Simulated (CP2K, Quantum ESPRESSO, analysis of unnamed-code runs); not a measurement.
**K_Cl in KCl (Fm-3m): levels and formation energies (CP2K)**

Question: at which Fermi levels does K_Cl in KCl (Fm-3m) change its charge? Model: a cell of 64 host atoms with 1 Cl taken out and 1 K put in.

Calculated with CP2K 2026.2; CP2K Gaussian and plane waves DFT, PBEsol, SR-DZVP basis, GTH potentials; charged supercells in a uniform background, point-charge correction with alignment at far sites; energies and band edges count from a defect-free reference that was run again at each level.

## (1) The structure

The cell holds 64 atoms: 33 K and 31 Cl. Cell: a = 12.567 Å, b = 12.567 Å, c = 12.567 Å, α = 90.0°, β = 90.0°, γ = 90.0°. It derives from KCl (space group Fm-3m). Nearest the centre at fractional (0.250, 0.500, 0.499): K31 at 0.00 Å, K19 at 3.14 Å, K57 at 3.14 Å, K25 at 3.14 Å, K27 at 3.14 Å, K12 at 3.14 Å, K28 at 3.14 Å, Cl24 at 4.42 Å.

Screening for the image-charge correction: ε∞ = 2.39, ε0 = 5.29, from a response run on this crystal (DFPT, PBEsol, Quantum ESPRESSO) at that run's own cell.

The cell's shortest repeat is 12.6 Å.

The lattice is that of the generated start and is not relaxed at this level, so the cell is under some stress. The defect cells started from host positions that belonged to a slightly different cell and were relaxed from there (far atoms can keep part of that offset, which is not corrected); the defect-free reference was therefore run again, with its atoms relaxed in this cell from the symmetric sites after random displacements of about 0.02 Å, and all energies, band edges, site potentials and the largest displacements by state count from it. The distances above are those of the first positions.

## (2) Band edges

Levels are counted from the valence top, which comes from the defect-free supercell, zone centre alone; the energy of the host comes from the defect-free supercell at the defects' own k-points, so that the host's part of the sampling error cancels.

The reference run again (same program, basis, grids and k-point as the defect cells; input and log not shown here) gives a total energy of -37666.861 eV, 0.001 eV below the mismatched cell, a highest filled level at -0.102 eV and a lowest empty one at 4.912 eV on its own zero.

The gap at this level is 5.01 eV.

Test of the sampling: at the zone centre alone the host's energy lies 5 meV an atom above its value on a dense mesh of the primitive cell, both taken in plane waves, close enough for the relaxations.

## (3) Relaxing each charge state

Each state starts from the atoms near the defect displaced at random, so that no symmetry of the ideal site is imposed. An odd electron count needs spin polarisation, and the total moment is held fixed to keep the state apart from its neighbours in spin. Charge +1 is shown in full.

File defect.inp:

```
&GLOBAL
  PROJECT defect
  RUN_TYPE GEO_OPT
  PRINT_LEVEL LOW
&END GLOBAL
&FORCE_EVAL
  METHOD QS
  &DFT
    BASIS_SET_FILE_NAME BASIS_MOLOPT
    POTENTIAL_FILE_NAME GTH_POTENTIALS
    UKS T
    MULTIPLICITY 2
    CHARGE 1
    &MGRID
      CUTOFF 500
      REL_CUTOFF 45
      NGRIDS 5
    &END MGRID
    &QS
      METHOD GPW
      EPS_DEFAULT 1.0E-10
      EXTRAPOLATION USE_PREV_P
    &END QS
    &SCF
      SCF_GUESS ATOMIC
      EPS_SCF 1.0E-5
      MAX_SCF 150
      ADDED_MOS 16 16
      CHOLESKY OFF
      EPS_EIGVAL 1.0E-7
      &DIAGONALIZATION ON
        ALGORITHM STANDARD
      &END DIAGONALIZATION
      &MIXING ON
        METHOD BROYDEN_MIXING
        ALPHA 0.2
        BETA 1.5
        NBUFFER 8
      &END MIXING
      &SMEAR ON
        METHOD FERMI_DIRAC
        ELECTRONIC_TEMPERATURE [K] 116.045
        FIXED_MAGNETIC_MOMENT 1
      &END SMEAR
    &END SCF
    &XC
      &XC_FUNCTIONAL
        &GGA_X_PBE_SOL
        &END GGA_X_PBE_SOL
        &GGA_C_PBE_SOL
        &END GGA_C_PBE_SOL
      &END XC_FUNCTIONAL
    &END XC
    &PRINT
      &KPOINTS ON
      &END KPOINTS
      &MULLIKEN ON
        &EACH
          QS_SCF 0
          GEO_OPT 0
          CELL_OPT 0
          MD 0
        &END EACH
        ADD_LAST NUMERIC
      &END MULLIKEN
      &MO ON
        ENERGIES T
        OCCUPATION_NUMBERS T
        &EACH
          QS_SCF 0
          GEO_OPT 0
          CELL_OPT 0
          MD 0
        &END EACH
        ADD_LAST NUMERIC
      &END MO
      &E_DENSITY_CUBE ON
        STRIDE 2 2 2
        &EACH
          QS_SCF 0
          GEO_OPT 0
          CELL_OPT 0
          MD 0
        &END EACH
        ADD_LAST NUMERIC
      &END E_DENSITY_CUBE
      &V_HARTREE_CUBE ON
        STRIDE 2 2 2
        &EACH
          QS_SCF 0
          GEO_OPT 0
          CELL_OPT 0
          MD 0
        &END EACH
        ADD_LAST NUMERIC
      &END V_HARTREE_CUBE
    &END PRINT
  &END DFT
  &SUBSYS
    &CELL
      A 12.5674852000 0.0000000000 0.0000000000
      B 0.0000000000 12.5674852000 0.0000000000
      C 0.0000000000 0.0000000000 12.5674852000
      PERIODIC XYZ
    &END CELL
    &COORD
      K   0.0056843250 -0.0080505031 -0.0055915812
      K   0.0097513250 3.1346624969 3.1363574187
      K   3.1323233250 -0.0051585031 3.1539334188
      K   3.1586213250 3.1360724969 -0.0012315812
      Cl  -0.0121556750 -0.0008465031 3.1348794187
      Cl  0.0182153250 3.1334484969 -0.0022535812
      Cl  3.1492623250 -0.0056275031 0.0134564188
      Cl  3.1654458571 3.1649889730 3.1802588805
      K   -0.0068396750 0.0066844969 6.2751234187
      K   0.0187873250 3.1424174969 9.4211894188
      K   3.1399923250 0.0044784969 9.4335014187
      K   3.1901279759 3.1617246582 6.2913511838
      Cl  0.0000253250 0.0018704969 9.4156564188
      Cl  0.0421178695 3.1755719198 6.2883416235
      Cl  3.1330213250 0.0015874969 6.2931414188
      Cl  3.2001202915 3.1490021643 9.3945176918
      K   0.0005783250 6.2802134969 -0.0047705812
      K   -0.0079346750 9.4206274969 3.1465134188
      K   3.0886739092 6.2969271106 3.1188024033
      K   3.1397323250 9.4170134969 0.0131994188
      Cl  -0.0361719438 6.2917529722 3.1760536075
      Cl  -0.0004676750 9.4196994969 0.0010814188
      Cl  3.1345243250 6.2761434969 -0.0085795812
      Cl  3.1024882372 9.3791797285 3.1407583472
      K   0.0412058474 6.3040207062 6.2972489623
      K   0.0043453250 9.4260874969 9.4200444188
      K   3.1121903502 6.3109127613 9.4384559403
      K   3.1078290179 9.4240914327 6.2548183216
      Cl  -0.0295878861 6.2516997263 9.4159301328
      Cl  0.0430961362 9.4106789135 6.2620327848
      K   3.1189562426 6.2877142195 6.3174755039
      Cl  3.1667166834 9.3880674198 9.4187080292
      K   6.2878653250 0.0066494969 0.0058054188
      K   6.2834193250 3.1321614969 3.1446484188
      K   9.4092623250 -0.0022255031 3.1353204188
      K   9.4403153250 3.1486074969 -0.0067455812
      Cl  6.2720303250 -0.0107355031 3.1465584188
      Cl  6.3006383250 3.1490734969 0.0029344188
      Cl  9.4267093250 0.0087594969 -0.0081705812
      Cl  9.4264823250 3.1394624969 3.1309974187
      K   6.2708603250 -0.0024345031 6.2917214187
      K   6.3010353250 3.1460154969 9.4238554187
      K   9.4259933250 0.0131474969 9.4114414187
      K   9.4210473250 3.1481424969 6.2750154187
      Cl  6.2834963250 0.0046924969 9.4330764187
      Cl  6.3105274655 3.1096290059 6.2551807297
      Cl  9.4123143250 0.0103784969 6.2732164188
      Cl  9.4414903250 3.1548734969 9.4204244188
      K   6.2748963250 6.2874994969 -0.0021585812
      K   6.2804253250 9.4136944969 3.1583684188
      K   9.4191473250 6.2795484969 3.1410234188
      K   9.4229533250 9.4337434969 0.0006834188
      Cl  6.2902232095 6.3227234763 3.1418189822
      Cl  6.2825503250 9.4265144969 0.0207324188
      Cl  9.4208493250 6.2921834969 -0.0003785812
      Cl  9.4200263250 9.4193634969 3.1469304188
      K   6.2673301208 6.2354607221 6.2609698726
      K   6.2809853250 9.4296804969 9.4425484188
      K   9.4238343250 6.2933944969 9.4229244188
      K   9.4212893250 9.4304294969 6.2897484188
      Cl  6.2668399449 6.3211916075 9.3863474200
      Cl  6.2824683944 9.3750796024 6.2750902796
      Cl  9.4215833250 6.2877974969 6.2842274187
      Cl  9.4227513250 9.4332474969 9.4275584187
    &END COORD
    &KIND K
      BASIS_SET DZVP-MOLOPT-SR-GTH-q9
      POTENTIAL GTH-PBE-q9
    &END KIND
    &KIND Cl
      BASIS_SET DZVP-MOLOPT-SR-GTH-q7
      POTENTIAL GTH-PBE-q7
    &END KIND
    &PRINT
      &ATOMIC_COORDINATES ON
      &END ATOMIC_COORDINATES
      &CELL ON
      &END CELL
    &END PRINT
  &END SUBSYS
  &PRINT
    &FORCES ON
    &END FORCES
  &END PRINT
&END FORCE_EVAL
&MOTION
  &GEO_OPT
    OPTIMIZER BFGS
    MAX_ITER 80
    MAX_FORCE [eV*angstrom^-1] 0.04
    RMS_FORCE [eV*angstrom^-1] 0.04
    MAX_DR 5.0E-2
    RMS_DR 3.0E-2
  &END GEO_OPT
  &PRINT
    &TRAJECTORY ON
    &END TRAJECTORY
    &CELL ON
    &END CELL
    &FORCES ON
    &END FORCES
    &RESTART OFF
    &END RESTART
    &RESTART_HISTORY OFF
    &END RESTART_HISTORY
  &END PRINT
&END MOTION
```

Command:

```sh
> OMP_NUM_THREADS=1 cp2k.psmp -i defect.inp -o defect.out
```

Numbers of over 12 decimals in the logs are rounded to 6 here.

The log of the run:

```text
CP2K| version string:                                       CP2K version 2026.2
 CP2K| Input file name                                                defect.inp

[...]
GLOBAL| Basis set file name                                        BASIS_MOLOPT
 GLOBAL| Potential file name                                      GTH_POTENTIALS
[...]
GLOBAL| Project name                                                     defect
 GLOBAL| Run type                                                        GEO_OPT
[...]
GLOBAL| Total number of message passing processes                             1
 GLOBAL| Number of threads for this process                                    1
[...]
CELL| Volume [angstrom^3]:                                          1984.929779
 CELL| Vector a [angstrom]:      12.567     0.000     0.000   |a| =    12.567485
 CELL| Vector b [angstrom]:       0.000    12.567     0.000   |b| =    12.567485
 CELL| Vector c [angstrom]:       0.000     0.000    12.567   |c| =    12.567485
 CELL| Angle (b,c), alpha [degree]:                                    90.000000
 CELL| Angle (a,c), beta  [degree]:                                    90.000000
 CELL| Angle (a,b), gamma [degree]:                                    90.000000
 CELL| Numerically orthorhombic:                                             YES
 CELL| Periodicity                                                           XYZ

[...]
TOTAL NUMBERS AND MAXIMUM NUMBERS

  Total number of            - Atomic kinds:                                   2
                             - Atoms:                                         64
                             - Shell sets:                                    64
                             - Shells:                                       353
                             - Primitive Cartesian functions:                322
                             - Cartesian basis functions:                    929
                             - Spherical basis functions:                    865

  Maximum angular momentum of- Orbital basis functions:                        2
                             - Local part of the GTH pseudopotential:          2
                             - Non-local part of the GTH pseudopotential:      3

 MODULE QUICKSTEP: ATOMIC COORDINATES IN ANGSTROM

   Atom Kind Element         X             Y             Z       Z(eff)     Mass
[... as in the input ...]

 SCF PARAMETERS         Density guess:                                    ATOMIC
                        --------------------------------------------------------
                        max_scf:                                             150
                        max_scf_history:                                       0
                        max_diis:                                              4
                        --------------------------------------------------------
                        eps_scf:                                        1.00E-05
                        eps_scf_history:                                0.00E+00
                        eps_diis:                                       1.00E-01
                        eps_eigval:                                     1.00E-07
                        --------------------------------------------------------
                        level_shift [a.u.]:                             0.000000
                        added MOs                                        16   16
                        --------------------------------------------------------
                        Mixing method:                            BROYDEN_MIXING
                                                charge density mixing in g-space
                        --------------------------------------------------------
                        Smear method:                                FERMI_DIRAC
                        Electronic temperature [K]:                        116.0
                        Electronic temperature [a.u.]:                  3.67E-04
                        Accuracy threshold:                             1.00E-10
                        Fixed magnetic moment set to:                        1.0
                        --------------------------------------------------------
                        No outer SCF

 BFGS| Use rational function optimization for step estimation:                NO
 BFGS| Use model Hessian for initial guess:                                  YES
 BFGS| Restart Hessian:                                                       NO
 BFGS| Trust radius:                                                       0.472

[...]
***                     STARTING GEOMETRY OPTIMIZATION                      ***
 ***                                   BFGS                                  ***
[...]
Extrapolation method: initial_guess

 Spin 1

 Number of electrons:                                                        257
 Number of occupied orbitals:                                                257
 Number of molecular orbitals:                                               273

 Spin 2

 Number of electrons:                                                        256
 Number of occupied orbitals:                                                256
[...]
***                    GEOMETRY OPTIMIZATION COMPLETED                      ***
[...]
write_final_structure: Optimization converged, writing XYZ file gladly:
  defect-FINAL-1_4.xyz

 write_final_structure: Optimization converged, writing CIF file gladly:
  defect-FINAL-1_4.cif

 write_final_structure: Done!

                    Reevaluating energy at the minimum

 Extrapolation method: previous_p

 Spin 1

 Number of electrons:                                                        257
 Number of occupied orbitals:                                                257
 Number of molecular orbitals:                                               273

 Spin 2

 Number of electrons:                                                        256
 Number of occupied orbitals:                                                256
 Number of molecular orbitals:                                               272

 Number of orbital functions:                                                865
 Number of independent orbital functions:                                    865

 SCF WAVEFUNCTION OPTIMIZATION

  Step     Update method    Convergence         Total energy    Change
  ------------------------------------------------------------------------------
     1 Broy./Diag. 0.20E+00     0.00001760     -1397.4226436417 -1.40E+03
     2 Broy./Diag. 0.20E+00     0.00000050     -1397.4226506441 -7.00E-06

  *** SCF run converged in     2 steps ***

  Electronic density on regular grids:       -512.9999999982        0.0000000018
  Core density on regular grids:              513.9999999625       -0.0000000375
  Total charge density on r-space grids:        0.9999999644
  Total charge density g-space grids:           0.9999999644

  Overlap energy of the core charge distribution:               0.000000
  Self energy of the core charge distribution:              -2930.225248
  Core Hamiltonian energy:                                    685.272233
  Hartree energy:                                            1078.846080
  Exchange-correlation energy:                               -231.315715
  Electronic entropic energy:                                  -0.000000
  Fermi energy:                                                 0.164450

  Total energy:                                             -1397.422651
  Total energy (extrapolated to T->0):                      -1397.422651

 MO| ALPHA EIGENVALUES AND OCCUPATION NUMBERS
 MO|
 MO|  Index      Eigenvalue [a.u.]        Eigenvalue [eV]             Occupation
 [... lower levels ...]
 MO|    248              -0.004557              -0.124012               1.000000
 MO|    249              -0.004509              -0.122699               1.000000
 MO|    250              -0.004491              -0.122205               1.000000
 MO|    251              -0.004015              -0.109258               1.000000
 MO|    252              -0.003906              -0.106291               1.000000
 MO|    253              -0.003875              -0.105446               1.000000
 MO|    254               0.000005               0.000134               1.000000
 MO|    255               0.000048               0.001308               1.000000
 MO|    256               0.000060               0.001620               1.000000
 MO|    257               0.138859               3.778538               1.000000
[...]
MO| Sum:                                                             257.000000
 MO| E(Fermi):            0.181919 a.u.          4.950267 eV
 MO| Band gap:            0.054523 a.u.          1.483644 eV

 MO| BETA EIGENVALUES AND OCCUPATION NUMBERS
 MO|
 MO|  Index      Eigenvalue [a.u.]        Eigenvalue [eV]             Occupation
 [... lower levels ...]
[...]
MO|    268               0.253368               6.894490               0.000000
 MO|    269               0.253692               6.903310               0.000000
 MO|    270               0.254124               6.915079               0.000000
 MO|    271               0.257965               7.019585               0.000000
 MO|    272               0.258068               7.022397               0.000000
 MO| Sum:                                                             256.000000
 MO| E(Fermi):            0.146982 a.u.          3.999583 eV
 MO| Band gap:            0.158345 a.u.          4.308777 eV

  Integrated spin density:                                          1.0000000000
  Integrated absolute spin density:                                 1.0191789123

 The sum of alpha and beta density is written in Cube    file format to the file:

 defect-ELECTRON_DENSITY-1_4.cube

 The spin density is written in Cube    file format to the file:

 defect-SPIN_DENSITY-1_4.cube

 !-----------------------------------------------------------------------------!
                     Mulliken Population Analysis

 #  Atom  Element  Kind  Atomic population (alpha,beta) Net charge  Spin moment
       1     K        1         4.215478     4.219231     0.565291    -0.003753
       2     K        1         4.215977     4.221016     0.563007    -0.005039
       3     K        1         4.217555     4.214064     0.568381     0.003491
       4     K        1         4.217817     4.214123     0.568060     0.003694
       5     Cl       2         3.769991     3.770293    -0.540284    -0.000301
       6     Cl       2         3.769992     3.770287    -0.540280    -0.000295
       7     Cl       2         3.770724     3.771424    -0.542148    -0.000700
       8     Cl       2         3.761878     3.763867    -0.525745    -0.001989
       9     K        1         4.217643     4.213730     0.568626     0.003913
      10     K        1         4.216836     4.221360     0.561804    -0.004525
[...]
60     K        1         4.217157     4.213464     0.569380     0.003693
      61     Cl       2         3.762024     3.763901    -0.525925    -0.001877
      62     Cl       2         3.762064     3.763949    -0.526013    -0.001885
      63     Cl       2         3.764993     3.766292    -0.531285    -0.001299
      64     Cl       2         3.770037     3.770336    -0.540373    -0.000299
 # Total charge and spin      257.000000   256.000000     1.000000     1.000000

 !-----------------------------------------------------------------------------!

 ENERGY| Total FORCE_EVAL ( QS ) energy [hartree]          -1397.422651
```

The job ended after 36 min (1 thread of Arm Neoverse V1, shared host; peak memory 6.2 GiB).

The steps and moves of this run count from the displaced start.

Step by step:

```
step  energy less that of the first step (eV)
   0                                   0.0000
   1                                  -0.8859
   2                                  -1.3919
   3                                  -1.4035
   4                                  -1.4097
```

The atoms that moved most (Å):

```
atom      dx      dy      dz  length
 K25  -0.348  -0.013  -0.010   0.348
 K12  -0.013  -0.321  -0.007   0.322
 K57   0.318   0.019   0.002   0.318
 K28   0.032   0.308   0.014   0.310
 K27   0.016  -0.023   0.298   0.299
 K19   0.027  -0.015  -0.277   0.279
Cl29   0.075   0.025  -0.047   0.092
Cl53  -0.072  -0.033   0.046   0.091
```

Neighbours of K31 at the end:

```
atom  distance (Å)
 K27         3.416
 K28         3.435
 K25         3.439
 K57         3.453
 K12         3.457
 K19         3.478
Cl32         4.314
Cl61         4.317
Cl14         4.331
Cl62         4.334
Cl16         4.334
Cl29         4.339
Cl30         4.339
Cl24         4.374
```

(Part 1 of 2 ends here.)

[Logs are printed without paths, hosts, clocks, repeated set-up lines and the standing remarks that a program may print on its own settings, such as how far it seeks lower states.]

[Hosts, paths, dates, database ids (printed as entryN), source tags and the programs' standing remarks are cut or masked in the printed files.]

[For some hosts the program warned that the k-mesh of the response run may be too coarse for force constants and the static dielectric constant; such warnings are not shown here.]

[Charge tables in the logs are Mulliken or Hirshfeld populations, whose sizes and signs can differ; where basis functions stand at a vacancy, SIESTA counts their charge against the missing atom's valence.]

[In relaxation paths of CP2K, step 0 can be the structure after the first move, since the trajectory file begins there, and the last row can be the final structure solved once more.]

[This study's Quantum ESPRESSO runs used version 7.5.]
